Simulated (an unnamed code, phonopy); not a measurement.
# KBr: gap against volume, fitted and tested on a withheld row

System: KBr, 1 K and 1 Br in the cell, space group Fm-3m. From the study “KBr (Fm-3m): phonons against volume”.

Method: DFT LDA, scalar-relativistic, plane waves, PAW (unnamed code). Settings shared by all rows: cutoff 420 eV.

Results; the value marked ? is withheld:

```csv
volume (Å³/atom),gap (eV)
31.363,4.413
31.848,?
32.333,4.321
32.818,4.277
33.303,4.235
33.95,4.181
```

Q: What gap should the row at volume = 31.848 Å³/atom hold? Fit a suitable law to the other rows.

**Law.** While the same band edges bound the gap, it moves smoothly with the deformation; a parabola in u = ln(V/32.818) holds the slope and its change. In symbols, E_g = c0 + c1 u + c2 u², with gap in eV.

**Fit.** Least squares on 5 rows gives c0 = 4.27716, c1 = -2.90458 and c2 = 2.01948.

| volume (Å³/atom) | u | computed | fit | computed − fit |
| --- | --- | --- | --- | --- |
| 31.363 | -0.045348 | 4.413 | 4.4130 | 0.0000 |
| 32.333 | -0.014889 | 4.321 | 4.3209 | 0.0001 |
| 32.818 | 0 | 4.277 | 4.2772 | -0.0002 |
| 33.303 | 0.01467 | 4.235 | 4.2350 | 0.0000 |
| 33.95 | 0.033912 | 4.181 | 4.1810 | 0.0000 |

The slope at u = 0 is -2.9 eV per unit of ln V, the volume deformation potential of the gap.

**Prediction.** At volume = 31.848 Å³/atom, u = -0.030003, so the law predicts 4.3661 eV. The computed value is 4.366 eV, within one unit of its last digit of the prediction. The row lies between fitted rows, so this is an interpolation. The miss is of the size of the rounding of the printed values.

Wall times in the study that this comes from, which may hold more runs than are used here (unnamed code, LDA, KBr, 2 atoms, cutoff 420 eV), all on 4 threads of Intel Xeon Platinum 8488C (Sapphire Rapids), shared host:

| run | k-mesh | q-mesh | runs | wall time |
| --- | --- | --- | --- | --- |
| SCF | 6×6×6 | – | 1 | 1.4 s |
| cell relaxation | 6×6×6 | – | 2 | 0.6 to 2.5 s each |
| cell relaxation | 8×8×8 | – | 1 | 1.3 s |
| DFPT phonons | 8×8×8 | 4×4×4 | 6 | 49 to 51 s each |
| SCF | 8×8×8 | – | 5 | 0.4 to 1.5 s each |

[Logs are printed without paths, hosts, clocks, repeated set-up lines and the standing remarks that a program may print on its own settings, such as how far it seeks lower states.]

[Hosts, paths, dates, database ids (printed as entryN), source tags and the programs' standing remarks are cut or masked in the printed files.]

[A step with changed settings may run another functional than the one named; its input shows which.]
